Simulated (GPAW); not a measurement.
Two runs on Tellurium (P3_121, 3 atoms a cell).

The database entry behind the starting cell differs from later determinations by our own check (inner coordinate of an old entry), so it need not match the best structure at ambient conditions.

```
Te
1.0
     4.45400    0.00000    0.00000
    -2.22700    3.85728    0.00000
     0.00000    0.00000    5.92400
Te
3
Direct
  0.26900 0.00000 0.33333
  0.00000 0.26900 0.66667
  0.73100 0.73100 0.00000
```

The cell and positions come from the Crystallography Open Database and are kept as given unless a step says otherwise. Spin-orbit coupling is left out unless a run names it.

The first (GPAW, G0W0 on PBE, PAW, 3×3×4 mesh, 121 bands, screening to 65 eV, Godby-Needs plasmon pole) moved the gap on the mesh from 0.17 eV to 0.38 eV.

Q: What gap does the second give (GPAW, G0W0 on PBE, PAW, 3×3×4 mesh, 121 bands, screening to 65 eV, full frequency, Hilbert transform)?

0.40 eV, that is +0.01 eV from the first. These two treatments agree here; that need not hold for other pole counts or grids.

These stock PAW sets were not made for GW; the filled d or f shell of Te lies in the frozen core, which bears on start and correction.

In the G0W0 run levels were corrected at 2 k points alone, so a gap called «on the mesh» is the least over those, and an edge elsewhere would be missed.

Measured cost of this study's runs, whether or not they are used above (GPAW, PBE, Te, 3 atoms, k-mesh 3×3×4, cutoff 450 eV), all on 4 MPI ranks of Intel Xeon 6975P-C (Granite Rapids), shared host:

| run | bands | screening cutoff | frequencies | wall time |
| --- | --- | --- | --- | --- |
| states at fixed density | 131 | – | – | 22 s |
| G0W0 | 121 | 65 eV | plasmon pole | 26 s |
| G0W0 | 121 | 65 eV | full frequency | 39 s |

Each time is that of one step. Some steps read the files of earlier runs, which need not all be listed here.

[Paths, hosts, dates, memory and timing lines, banners, echoed tables and standing remarks are left out of the program output.]

[Logs are printed without paths, hosts, clocks, repeated set-up lines and the standing remarks that a program may print on its own settings, such as how far it seeks lower states.]

[Runs of the session that timed out or met a known fault of the program may be left out.]

[Hosts, paths, dates, database ids (printed as entryN), source tags and the programs' standing remarks are cut or masked in the printed files.]
